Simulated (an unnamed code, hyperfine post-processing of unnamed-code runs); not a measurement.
# LiF: muon and muonium states, part 2 of 2

Aim: the sites at which an implanted muon comes to rest in LiF, and what a muon-spin experiment would see there. The muon is a hydrogen atom in the runs.

unnamed code; PBE.

So far. Step 2 (Start at (0.042, 0.481, 0.677), cell charge +1): With ¹⁹F at 1.15 Å and ¹⁹F at 1.15 Å as the nearest spin-1/2 nuclei, the zero-field signal is simulated from their dipoles alone. Step 3 (Start at (0.042, 0.481, 0.677), neutral cell): Nearest to the muon at the end: Li 1.84 Å, Li 1.84 Å, Li 1.85 Å, Li 1.85 Å, F 1.92 Å, F 1.92 Å. The cell keeps 1.00 μB; muon coupling A_iso 4353 MHz.

**5. Start at (0.731, 0.923, 0.192), neutral cell**

Level of this step: DFT, PBE, plane-wave PAW, PAW set soft_2, collinear spin, scalar-relativistic (unnamed code).

The electron is added to the relaxed positive state, to see whether it binds there.

File input.yaml:

```yaml
crystal:
  lattice:
    - [-6.042, 0.0, -2.014]
    - [0.0, -2.014, -6.042]
    - [2.014, -6.042, 0.0]
  atoms:
    - { symbol: F, position: [0.7938969839, 0.7689872774, 0.3805767791] }
    - { symbol: F, position: [0.5063287583, 0.4940199815, 0.5040129444] }
    - { symbol: F, position: [0.038052477, 0.6515260517, 0.116661597] }
    - { symbol: F, position: [0.1919026902, 0.2712825532, 0.5804083396] }
    - { symbol: F, position: [0.7307692593, 0.423077037, 0.1923077778] }
    - { symbol: F, position: [0.8844684311, 0.0383064452, 0.666918733] }
    - { symbol: F, position: [0.2696358283, 0.5748715209, 0.804207216] }
    - { symbol: F, position: [0.4234860415, 0.1946280223, 0.2679539586] }
    - { symbol: F, position: [0.9552097602, 0.3521340926, 0.8806026112] }
    - { symbol: F, position: [0.1131480575, 0.9657948267, 0.3473902965] }
    - { symbol: F, position: [0.6676415346, 0.0771667966, 1.0040387764] }
    - { symbol: F, position: [0.348390461, 0.8803592474, 0.037225259] }
    - { symbol: F, position: [0.5770700874, 0.8078476289, 0.7176968225] }
    - { symbol: Li, position: [0.2307692593, 0.923077037, 0.6923077778] }
    - { symbol: Li, position: [0.9346639187, 0.6921979492, 0.7843854407] }
    - { symbol: Li, position: [0.4468273722, 0.8526335319, 0.3777797292] }
    - { symbol: Li, position: [0.6116434056, 0.4675907701, 0.8342294119] }
    - { symbol: Li, position: [0.1684363076, 0.6097232904, 0.4628206755] }
    - { symbol: Li, position: [0.2931022109, 0.2364307836, 0.92179488] }
    - { symbol: Li, position: [0.6796040954, 0.7338993005, 0.0414020275] }
    - { symbol: Li, position: [0.8498951129, 0.3785633039, 0.5503861436] }
    - { symbol: Li, position: [0.3798769435, 0.5385302046, 0.1518128348] }
    - { symbol: Li, position: [0.5268745998, 0.1539561248, 0.6002301149] }
    - { symbol: Li, position: [0.081661575, 0.3076238695, 0.2328027208] }
    - { symbol: Li, position: [0.7819344232, 0.1122547736, 0.3432135281] }
    - { symbol: Li, position: [0.0147111463, -0.0064794578, 0.0068358264] }
    - { symbol: H, position: [0.7307692593, 0.923077037, 0.1923077778], spin: 0.8 }
magnetization:
  spin_polarized: true
kpoints:
  mp_grid: { grid: [2, 2, 2] }
scf:
  lower_state_search: "off"
  occupations: { method: fermi_dirac, width: 0.02 }
hamiltonian:
  xc: pbe
output:
  efg: { contact_densities: true, quadrupole_moments_barn: { Li: -0.0401 } }
  forces: true
# [... lines on directions and stored grids left out ...]
relax:
  f_tol: 0.03
  max_steps: 35
```

On the command line:

```
$ dft run input.yaml --threads 4 --pin off --max-ram 8192MiB --backend cpu --events-out ev --progress --plain --runs-dir out
```

Numbers of over 12 decimals in the logs are rounded to 6 here.

Log:

```text
[...]
Crystal: 27 atoms, lattice volume = 212.399 Å³
Basis set: ecut = 420 eV, 4165 PW (Γ), exchange–correlation on 90×90×90 points (8 copies of the dense FFT grid, shifted against one another)
Bands: 93, of which v1, the nominal top of the filled ones, is band 66 counted from 1 (65 counted from 0)
Symmetry: 2 space group operations
[...]
k-points: 8
[...]
Starting moments: Σ|m| = 0.8 μB on 1 of 27 sites
[...]
SCF iter   1: F=—  HF=-13219.840928 eV  |F-HF|=—  |Δ(HF+E_count)|=         —  Δρ=3.43e-2 (↑3.43e-2 ↓3.10e-2)  dr2=6.09e0  dr2_m=2.25e-1  M=0.372 μB ∫|m|=0.478 μB  β_m=0.30  ethr=3.10e-3  ⟨swp⟩=6.3  Hψ=6540  notcnv=0  defer=171
[...]
- { symbol: F, position: [0.112979, 0.962441, 0.348230] }
    - { symbol: F, position: [0.634636, 0.157975, 0.907328] }
    - { symbol: F, position: [0.348560, 0.883713, 0.036385] }
    - { symbol: F, position: [0.572903, 0.807806, 0.726460] }
    - { symbol: Li, position: [0.230769, 0.923077, 0.692308] }
    - { symbol: Li, position: [0.933146, 0.686806, 0.781976] }
    - { symbol: Li, position: [0.468528, 0.842531, 0.381497] }
    - { symbol: Li, position: [0.608321, 0.470613, 0.828633] }
    - { symbol: Li, position: [0.146647, 0.616795, 0.462248] }
    - { symbol: Li, position: [0.314892, 0.229360, 0.922367] }
    - { symbol: Li, position: [0.682979, 0.741550, 0.053100] }
    - { symbol: Li, position: [0.853218, 0.375541, 0.555982] }
    - { symbol: Li, position: [0.379131, 0.543528, 0.151586] }
    - { symbol: Li, position: [0.528392, 0.159348, 0.602639] }
    - { symbol: Li, position: [0.082408, 0.302626, 0.233029] }
    - { symbol: Li, position: [0.778559, 0.104604, 0.331516] }
    - { symbol: Li, position: [-0.00698996, 0.00362272, 0.00311845] }
    - { symbol: H, position: [0.730769, 0.923077, 0.192308] }
[key lines of the parts left out:]
SCF converged after 6 iterations
Magnetization: 1.0000 μB (66.0000 up, 65.0000 down)
Free energy (F): -13222.105497 eV
Fermi energy:    5.808017 eV
```

Wall time 23 s (4 threads of Intel Xeon 6975P-C (Granite Rapids), shared host); peak memory 0.94 GiB; 85 s of CPU time.

Step by step:

```csv
step,energy less that of the first step (eV),largest force component (eV/Å)
1,0.0000,1.1373
2,-0.1718,1.2140
3,-1.4843,2.7892
4,-2.6254,1.2200
5,-2.9737,0.3231
6,-3.0370,0.0943
7,-3.0396,0.0190
```

The run keeps the 2 symmetry operations that it works with, so distortions that break them were not tested.

The atoms that moved most (Å):

```csv
atom,dx,dy,dz,length
F1,-0.005,-0.422,0.422,0.596
F11,0.005,0.422,-0.422,0.596
Li18,0.130,-0.011,0.001,0.131
Li19,-0.130,0.011,-0.001,0.131
Li16,-0.124,-0.002,0.017,0.125
Li26,0.124,0.002,-0.017,0.125
F2,0.061,0.084,-0.060,0.120
F9,-0.061,-0.084,0.060,0.120
```

Final coordinates:

```xyz
27
Lattice="-6.0420 0.0000 -2.0140 0.0000 -2.0140 -6.0420 2.0140 -6.0420 0.0000" Properties=species:S:1:pos:R:3 pbc="T T T"
F    -4.0349   -4.2698   -5.8234
F    -1.9833   -3.9564   -4.0644
F     0.0298   -2.0072   -4.0185
F     0.0066   -3.9982   -1.9890
F    -4.0280   -2.0140   -4.0280
F    -4.0436   -4.0538   -2.0214
F    -0.0066   -6.0718   -4.0530
F    -2.0438   -2.0208   -2.0235
F    -4.0587   -6.1136   -3.9916
F     0.0187   -4.0424   -6.0426
F    -2.0071   -5.8002   -2.2326
F    -2.0327   -1.9996   -6.0414
F    -1.9984   -6.0162   -6.0346
Li    0.0000   -6.0420   -6.0420
Li   -4.0632   -6.1079   -6.0290
Li   -2.0625   -4.0019   -6.0342
Li   -2.0066   -5.9544   -4.0686
Li    0.0449   -4.0351   -4.0220
Li   -0.0449   -6.0349   -2.0200
Li   -4.0196   -1.8143   -5.8560
Li   -4.0354   -4.1156   -3.9874
Li   -1.9854   -2.0106   -4.0476
Li   -1.9788   -3.9621   -2.0270
Li   -0.0286   -2.0175   -1.9944
Li   -4.0364   -2.2137   -2.2000
Li    0.0485   -0.0261   -0.0078
H    -4.0280   -3.0210   -7.0490
```

Nearest to the muon at the end: Li 1.70 Å, Li 1.70 Å, F 1.75 Å, F 1.75 Å, Li 2.42 Å, Li 2.42 Å. The cell keeps 1.00 μB; muon coupling A_iso 4210 MHz.

**6. The sites together**

```csv
start,cell charge,energy above the lowest of this charge (eV),nearest atoms (Å),A_iso (MHz),Δ (μs⁻¹)
1,+1,0.00,"F 1.15, F 1.15",-,1.556
1,0,0.00,"Li 1.84, Li 1.84",4353,-
2,+1,0.00,"F 1.15, F 1.15",-,1.554
2,0,0.18,"Li 1.70, Li 1.70",4210,-
```

**7. What came out**

| Quantity | Value |
| --- | --- |
| lowest site found, positive muon | F 1.15, F 1.15 Å; Δ 1.556 μs⁻¹ |
| lowest site found, muonium | Li 1.84, Li 1.84 Å; A_iso 4353 MHz |

The positive muon sits between two fluorines, the F–μ–F state. The lowest neutral state keeps 98 % of free muonium's measured coupling (4463 MHz, which PBE overshoots by a few per cent), a compact atom in a cage. In zero field the polarisation of the positive muon would oscillate slowly, by dipolar coupling to the two nearest spins. Free of nuclear spins, muonium would precess near 14 MHz per mT in a weak transverse field; couplings to neighbouring nuclei split and damp that line. Two starts end with the same nearest neighbours, probably on sites alike in the crystal; the cell's shape and the force tolerance can still part their energies a little. Only a few starting points were tried, so a lower site may exist. The muon is held at rest: its zero-point motion, several tenths of an eV, can reorder sites and changes contact couplings. A charged cell sits in a uniform background, and the muon's images lie only 6.4 Å apart, which can shift site energies by tenths of an eV. Semilocal functionals tend to spread the electron of a neutral centre too far.

[Logs are printed without paths, hosts, clocks, repeated set-up lines and the standing remarks that a program may print on its own settings, such as how far it seeks lower states.]

[Hosts, paths, dates, database ids (printed as entryN), source tags and the programs' standing remarks are cut or masked in the printed files.]
